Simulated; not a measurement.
## P4Ru (P2_1/c):S_P, thermodynamic levels from a 40-atom cell

Wanted: the transition levels of a substitutional impurity in P4Ru (P2_1/c), from a cell of 40 host atoms with 1 P taken out and 1 S put in.

Program: an electronic-structure code. Level of theory: place-levels on PBEsol runs: charge-transition levels and formation energies with image-charge correction and potential alignment at the atomic sites. Results are calculated unless marked as measured.

### Step 1. The starting structure

The cell holds 40 atoms: 31 P, 1 S and 8 Ru. Cell: a = 10.220 Å, b = 9.100 Å, c = 10.220 Å, α = 122.6°, β = 125.8°, γ = 85.8°. It derives from P4Ru (space group P2_1/c). Nearest the centre at fractional (0.722, 0.770, 0.740): S16 at 0.00 Å, P20 at 2.18 Å, P23 at 2.19 Å, Ru36 at 2.35 Å, Ru37 at 2.36 Å, P10 at 3.06 Å, P12 at 3.06 Å, P32 at 3.22 Å.

Known beforehand: the electronic dielectric constant, principal values (17.70, 18.71, 19.61), and the static one, principal values (21.50, 23.86, 24.71), computed on the host (DFPT, PBEsol).

The cell's shortest repeat is 9.1 Å.

### Step 2. Charge states

Levels follow from differences of total energies between charge states, each relaxed by itself.

The atoms start from small random displacements. Forces are taken at the zone centre alone. The cell holds 1 electron more than the neutral one, with a uniform background that keeps it neutral on the whole.

One of the inputs; charge, spin and start change from state to state.

Contents of qm1.relax/input.yaml:

```yaml
crystal:
  lattice:
    - [-5.82470185, 4.6579834, 6.98691031]
    - [3.49999302, -4.6579834, 6.99059165]
    - [5.82470185, 4.6579834, -6.98691031]
  atoms:
    - { symbol: P, position: [0.03016616, 0.01976749, 0.7980737] }
    - { symbol: P, position: [0.03016616, 0.51976749, 0.2980737] }
    - { symbol: P, position: [0.53016616, 0.01976749, 0.2980737] }
    - { symbol: P, position: [0.53016616, 0.51976749, 0.7980737] }
    - { symbol: P, position: [0.27830621, 0.23023251, 0.26039866] }
    - { symbol: P, position: [0.27830621, 0.73023251, 0.76039866] }
    - { symbol: P, position: [0.77830621, 0.23023251, 0.76039866] }
    - { symbol: P, position: [0.77830621, 0.73023251, 0.26039866] }
    - { symbol: P, position: [0.46983384, 0.48023251, 0.2019263] }
    - { symbol: P, position: [0.46983384, 0.98023251, 0.7019263] }
    - { symbol: P, position: [0.96983384, 0.48023251, 0.7019263] }
    - { symbol: P, position: [0.96983384, 0.98023251, 0.2019263] }
    - { symbol: P, position: [0.22169379, 0.26976749, 0.73960134] }
    - { symbol: P, position: [0.22169379, 0.76976749, 0.23960134] }
    - { symbol: P, position: [0.72169379, 0.26976749, 0.23960134] }
    - { symbol: P, position: [0.72169379, 0.76976749, 0.73960134] }
    - { symbol: P, position: [0.13012767, 0.26726427, 0.48503912] }
    - { symbol: P, position: [0.13012767, 0.76726427, 0.98503912] }
    - { symbol: P, position: [0.63012767, 0.26726427, 0.98503912] }
    - { symbol: P, position: [0.63012767, 0.76726427, 0.48503912] }
    - { symbol: P, position: [0.21777485, 0.48273573, 0.1128634] }
    - { symbol: P, position: [0.21777485, 0.98273573, 0.6128634] }
    - { symbol: P, position: [0.71777485, 0.48273573, 0.6128634] }
    - { symbol: P, position: [0.71777485, 0.98273573, 0.1128634] }
    - { symbol: P, position: [0.36987233, 0.23273573, 0.51496088] }
    - { symbol: P, position: [0.36987233, 0.73273573, 0.01496088] }
    - { symbol: P, position: [0.86987233, 0.23273573, 0.01496088] }
    - { symbol: P, position: [0.86987233, 0.73273573, 0.51496088] }
    - { symbol: P, position: [0.28222515, 0.01726427, 0.8871366] }
    - { symbol: P, position: [0.28222515, 0.51726427, 0.3871366] }
    - { symbol: P, position: [0.78222515, 0.01726427, 0.3871366] }
    - { symbol: P, position: [0.78222515, 0.51726427, 0.8871366] }
    - { symbol: Ru, position: [0.0, 0.25, 0.75] }
    - { symbol: Ru, position: [0.0, 0.75, 0.25] }
    - { symbol: Ru, position: [0.5, 0.25, 0.25] }
    - { symbol: Ru, position: [0.5, 0.75, 0.75] }
    - { symbol: Ru, position: [0.0, 0.0, 0.0] }
    - { symbol: Ru, position: [0.0, 0.5, 0.5] }
    - { symbol: Ru, position: [0.5, 0.0, 0.5] }
    - { symbol: Ru, position: [0.5, 0.5, 0.0] }
  supercell: [1, 1, 1]
  defects: [{ substitution: { at: 15, symbol: S } }]
total_charge: -1
basis:
  ecutwfc: 420
  xc_grid: 2
hamiltonian:
  xc: pbesol
kpoints:
  mp_grid: { grid: [1, 1, 1] }
scf:
  occupations: { method: fixed }
  max_iter: 100
output:
  forces: true
  charged_corrections:
    epsilon: [[18.16, 0.0, 0.5], [0.0, 19.61, 0.0], [0.5, 0.0, 18.25]]
    static_epsilon: [[23.64, 0.0, 0.68], [0.0, 24.71, 0.0], [0.68, 0.0, 21.72]]
relax:
  f_tol: 0.01
  max_steps: 80
  random_displacement: { seed: 6643 }
checkpoint:
  write: "../qm1.relax.run"
  compress: false
  write_wavefunctions: true
  write_every: 100000
```

Command:

```sh
$ dft run input.yaml --threads 2 --pin off --max-ram 3768MiB --backend cpu --events-out ev --progress --plain --runs-dir out
```

The run of this state that the levels use, under PBEsol:

Contents of qm1.point/input.yaml:

```yaml
crystal:
  checkpoint: "../qm1.relax.run"
  host: checkpoint
total_charge: -1
basis:
  ecutwfc: 420
  xc_grid: 2
hamiltonian:
  xc: pbesol
kpoints:
  mp_grid: { grid: [1, 1, 1] }
scf:
  occupations: { method: fixed }
  max_iter: 100
output:
  forces: true
  eigenvalues: true
  charged_corrections:
    epsilon: [[18.16, 0.0, 0.5], [0.0, 19.61, 0.0], [0.5, 0.0, 18.25]]
    static_epsilon: [[23.64, 0.0, 0.68], [0.0, 24.71, 0.0], [0.68, 0.0, 21.72]]
    defect_position: [0.721182, 0.767819, 0.737443]
  eigenstates: { localisation: true }
  populations: true
  band_densities: [{ bands: [v1, v1] }, { bands: [c1, c1] }]
  write_density: true
  write_potential: true
  volumetric_format: npy
checkpoint:
  read: "../qm1.relax.run"
  write: "../qm1.point.run"
  compress: false
  write_wavefunctions: false
  write_every: 100000
```

Relaxations under PBEsol at the zone centre alone; times on 2 threads of Arm Neoverse V2, shared host:

```csv
charge,moment (μB),occupations,outcome,steps,largest displacement against the far atoms (Å),time
−1,0,fixed,converged,15,0.19,98 s
0,1,fixed,converged,8,0.10,1.8 min
+1,0,fixed,converged,6,0.10,43 s
```

Single points under PBEsol at the zone centre alone; times on 2 threads of Arm Neoverse V2, shared host:

```csv
charge,moment (μB),occupations,outcome,time
−1,0,fixed,converged,7 s
0,1,fixed,converged,20 s
+1,0,fixed,converged,7.8 s
```

Distances (Å) from S16 to the nearest atoms after relaxation with PBEsol:

```csv
charge,moment (μB),1.,2.,3.,4.,5.,6.
−1,0,P 2.18,P 2.22,Ru 2.38,Ru 2.39,P 3.07,P 3.13
0,1,P 2.17,P 2.20,Ru 2.40,Ru 2.40,P 3.11,P 3.12
+1,0,P 2.17,P 2.19,Ru 2.40,Ru 2.40,P 3.12,P 3.12
```

### Step 3. Levels against the band edges, PBEsol

A charged cell interacts with its images and the background, and its potential has another zero than the host's. place-levels removes the first by a point-charge model, screened by the static dielectric constant since the ions have relaxed around the charge, and the second by comparing potentials at atoms far from the defect.

The host is a run of the defect-free crystal in the same cutoffs, grids and k-points, so that basis and sampling errors cancel in part in the differences. Chemical potentials are energies per atom of P (black phosphorus) and S (S12 rings, Pnnm, not the stable S8 form), run with the same functional and cutoff.

Contents of levels.point.yaml:

```yaml
host:
  run: host.point.run
states: [qm1.point.run, q0_M1.point.run, qp1.point.run]
geometry_from:
  qm1.point.run: qm1.relax.run
  q0_M1.point.run: q0_M1.relax.run
  qp1.point.run: qp1.relax.run
  host.point.run: host.relax.run
chemical_potentials:
  P:
    energy: -740.035931
    dataset: <sha256 of the dataset>
  S:
    energy: -884.879081
    dataset: "<sha256 of the dataset>"
```

Command:

```sh
$ dft place-levels levels.point.yaml -- --threads 2 --pin off --max-ram 3768MiB
```

Numbers of over 12 decimals in the logs are rounded to 6 here.

Log:

```text
[... repeated set-up lines and file paths are left out, and long positions are rounded to six places ...]
(+1/0) 0.491 eV above the valence edge, 0.203 eV under the conduction edge
(0/-1) 0.552 eV above the valence edge, 0.142 eV under the conduction edge
formation energy of charge +1: +0.028 eV with the Fermi level at the valence edge
formation energy of charge 0: +0.520 eV with the Fermi level at the valence edge
formation energy of charge -1: +1.071 eV with the Fermi level at the valence edge
  edges by pbesol, gap 0.694 eV; the host is sampled to repeats of 9.10 Å
  the defect's cells are sampled to repeats of 9.10 Å, like sampling
  charge +1: -70388.7981 eV with its correction of +0.086 eV, at epsilon [[23.64, 0, 0.68], [0, 24.71, 0], [0.68, 0, 21.72]], aligned at sites: -0.0190 eV, mean over 16 atomic sites at or beyond 4.55 Å from the host's site at [0.7204, 0.7707, 0.7361] by the [...]
  charge 0: +0.000 eV for its dipole among its images, +0.000 omitted
  charge -1: -70363.8512 eV with its correction of +0.026 eV, at epsilon [[23.64, 0, 0.68], [0, 24.71, 0], [0.68, 0, 21.72]], aligned at sites: +0.0789 eV, mean over 16 atomic sites at or beyond 4.55 Å from the host's site at [0.7204, 0.7707, 0.7361] by the [...]
  of the host: its band edges are its mesh's, and a band can turn off it. A run with kpoints.band_path: { path: [VBM, CBM], npoints: 1 } finds the zone's; [...]
  of states[2] (qp1.point.run): how wide its charge is, is not read beside other atoms or cores, and a band state would take no correction. [...]
  of states[1] (q0_M1.point.run): its only k-point is the zone centre, where a defect's energies can be off by tenths of an eV or more: see "From the zone centre to a mesh" in the quickstart; [...]
  of states[0] (qm1.point.run): how wide its charge is, is not read beside other atoms or cores, and a band state would take no correction. [...]
```

Elapsed: 0.3 s, on 2 threads of Arm Neoverse V2, shared host.

Under PBEsol the gap is 0.69 eV, (+1/0) 0.49, (0/−1) 0.55 eV.

Levels between the charges placed, in eV above the valence top:

```csv
,gap (eV),(+1/0),(0/−1)
PBEsol,0.69,0.49,0.55
```

Corrections by state:

```csv
charge,moment (μB),image terms and alignment (eV),band filling (eV),ε used,"over the lowest of its charge, as the program ranks them, band filling apart (eV)"
+1,0.0,0.086,-,"principal values (21.50, 23.86, 24.71)",0.000
0,1.0,0.000,-,-,0.000
−1,0.0,0.026,-,"principal values (21.50, 23.86, 24.71)",0.000
```

From the program's caveats on the states, each cut to its opening words:

- charge +1, −1: how wide its charge is, is not read beside other atoms or cores, and a band state would take no correction
- charge +1, 0 (1 μB), −1: its only k-point is the zone centre, where a defect's energies can be off by tenths of an eV or more
- charge 0 (1 μB): its displacements don't fall off away from the defect: farther atoms stand 0.015 Å off the host's places
- charge 0 (1 μB): flagged: stability check not made
- charge −1: its displacements don't fall off away from the defect: farther atoms stand 0.034 Å off the host's places

The host's formation energy from the elements is -0.513 eV per atom; it sets how far the chemical potentials can move.

Limit set by the element alone; other compounds of these elements are not counted. Chemical potentials from the elements' reference states: P 0.00 eV, Ru -2.57 eV, S 0.00 eV. Formation energy by charge state (P-rich; gap 0.69 eV):

```csv
charge,at valence top (eV),at conduction bottom (eV),correction included (eV)
+1,0.03,0.72,0.09
0,0.52,0.52,0.00
−1,1.07,0.38,0.03
```

(Fermi level (eV), lowest formation energy (eV)): (0.00, 0.03), (0.06, 0.09), (0.13, 0.15), (0.19, 0.22), (0.25, 0.28), (0.32, 0.34), (0.38, 0.41), (0.44, 0.47), (0.50, 0.52), (0.57, 0.50), (0.63, 0.44), (0.69, 0.38)

Limit set by the element alone; other compounds of these elements are not counted. Chemical potentials from the elements' reference states: Ru 0.00 eV, P -0.64 eV, S 0.00 eV. Formation energies (Ru-rich), with the Fermi level at the valence top and at the conduction bottom (gap 0.69 eV):

```csv
charge,at valence top (eV),at conduction bottom (eV),correction included (eV)
+1,-0.61,0.08,0.09
0,-0.12,-0.12,0.00
−1,0.43,-0.26,0.03
```

Fermi level (eV), lowest formation energy (eV) and a bar from the least value:
```
     0.00      -0.61 
     0.06      -0.55 ####
     0.13      -0.49 ########
     0.19      -0.42 ############
     0.25      -0.36 ###############
     0.32      -0.30 ###################
     0.38      -0.23 #######################
     0.44      -0.17 ###########################
     0.50      -0.12 ##############################
     0.57      -0.14 #############################
     0.63      -0.20 #########################
     0.69      -0.26 #####################
```

### Step 4. Levels against the band edges, LDA

LDA on the same structure is run to see how far the result rests on the functional, though not on the errors that semilocal functionals share.

qm1.lda/input.yaml, as its differences from qm1.point/input.yaml of step 2:

```diff
@@ -8,3 +8,3 @@
 hamiltonian:
-  xc: pbesol
+  xc: lda
 kpoints:
@@ -12,3 +12,3 @@
 scf:
-  occupations: { method: fixed }
+  occupations: { method: fermi_dirac, width: 0.01 }
   max_iter: 100
@@ -28,4 +28,3 @@
 checkpoint:
-  read: "../qm1.relax.run"
-  write: "../qm1.point.run"
+  write: "../qm1.lda.run"
   compress: false
```

The job ended after 11 s (2 threads; peak memory 0.66 GiB).

Contents of levels.lda.yaml:

```yaml
host:
  run: host.lda.run
states: [qm1.lda.run, q0_M1.lda.run, qp1.lda.run]
geometry_from:
  qm1.lda.run: qm1.relax.run
  q0_M1.lda.run: q0_M1.relax.run
  qp1.lda.run: qp1.relax.run
  host.lda.run: host.relax.run
chemical_potentials:
  P:
    energy: -725.958304
    dataset: <sha256 of the dataset>
  S:
    energy: -869.479588
    dataset: "<sha256 of the dataset>"
```

Command:

```sh
$ dft place-levels levels.lda.yaml -- --threads 2 --pin off --max-ram 3768MiB
```

Log:

```text
(+1/0) 0.495 eV above the valence edge, 0.202 eV under the conduction edge
(0/-1) 0.542 eV above the valence edge, 0.155 eV under the conduction edge
formation energy of charge +1: -0.036 eV with the Fermi level at the valence edge
formation energy of charge 0: +0.459 eV with the Fermi level at the valence edge
formation energy of charge -1: +1.001 eV with the Fermi level at the valence edge
  edges by lda, gap 0.697 eV; the host is sampled to repeats of 9.10 Å
[... the lines on each state left out ...]
```

Wall time 0.39 s (2 threads).

Under LDA the gap is 0.70 eV, (+1/0) 0.50, (0/−1) 0.54 eV; the stage before (PBEsol) gave a gap of 0.69 eV and levels within 0.01 eV of these.

### Step 5. Cost and result

Levels between neighbouring charges, in eV above each run's own valence top:

```csv
,gap (eV),(+1/0),(0/−1),CPU time a state at this stage (restarts are quicker than cold starts)
"PBEsol, zone centre alone",0.69,0.49,0.55,19 s
"LDA on PBEsol structures, zone centre alone",0.70,0.50,0.54,34 s
```

### Step 6. What came out

| Item | Value |
| --- | --- |
| gap of the host | 0.69 eV (PBEsol) |
| level (plus 1/0) | 0.49 eV above the valence top |
| level (0/minus 1) | 0.55 eV above the valence top |
| lowest of the charges placed, just above the valence top (0.02 eV) | +1 |
| lowest of the charges placed, just below the conduction bottom (0.02 eV) | −1 |
| lowest formation energy at mid-gap of the charges run, P-rich | 0.38 eV |
| lowest formation energy at mid-gap of the charges run, Ru-rich | -0.27 eV |

What this shows: Of the charges placed (−1, 0 and +1), the lowest changes at 0.49 eV (+1/0) and 0.55 eV (0/−1) above the valence top, in a gap of 0.69 eV. (0/−1) lies 0.14 eV from a band edge, less than the doubt on such levels. Charges above +1 and below −1 were not placed, so these runs say nothing of levels that involve them. States placed: +1 at 0 μB; 0 at 1 μB; −1 at 0 μB. Other spin states or structures, where not listed, weren't placed. S is taken at its element; compounds, which aren't counted here, bound the chemical potentials and would shift these formation energies. The lowest formation energy (Ru-rich) is negative across the gap, so the defect would form by itself: these chemical potentials lie beyond what competing compounds allow, or the host is unstable against it. The host's edges are those of its k-mesh, which holds the zone centre of the supercell; an edge off that mesh would narrow the gap. At these k-points the host's energy lies 0.043 eV an atom over its dense-mesh value, so formation energies, which change the electron count of bands, can be off by tenths of an eV. Limits: sampling at the zone centre alone can move energies of charged and open-shell states by tenths of an eV or more in cells of this size; PBEsol makes the gap too small and tends to spread out bound carriers; spin–orbit coupling, which can matter with heavy atoms, is left out.

[Logs are printed without paths, hosts, clocks, repeated set-up lines and the standing remarks that a program may print on its own settings, such as how far it seeks lower states.]

[Hosts, paths, dates, database ids (printed as entryN), source tags and the programs' standing remarks are cut or masked in the printed files.]

[Where a table of states has a column of steps, it counts the stored structures, which are thinned; the runs took as many ionic steps or more.]

[A defect's name tells the site on which it was built; relaxed atoms can leave that site.]

[For some hosts the program warned that the k-mesh of the response run may be too coarse for force constants and the static dielectric constant; such warnings are not shown here.]
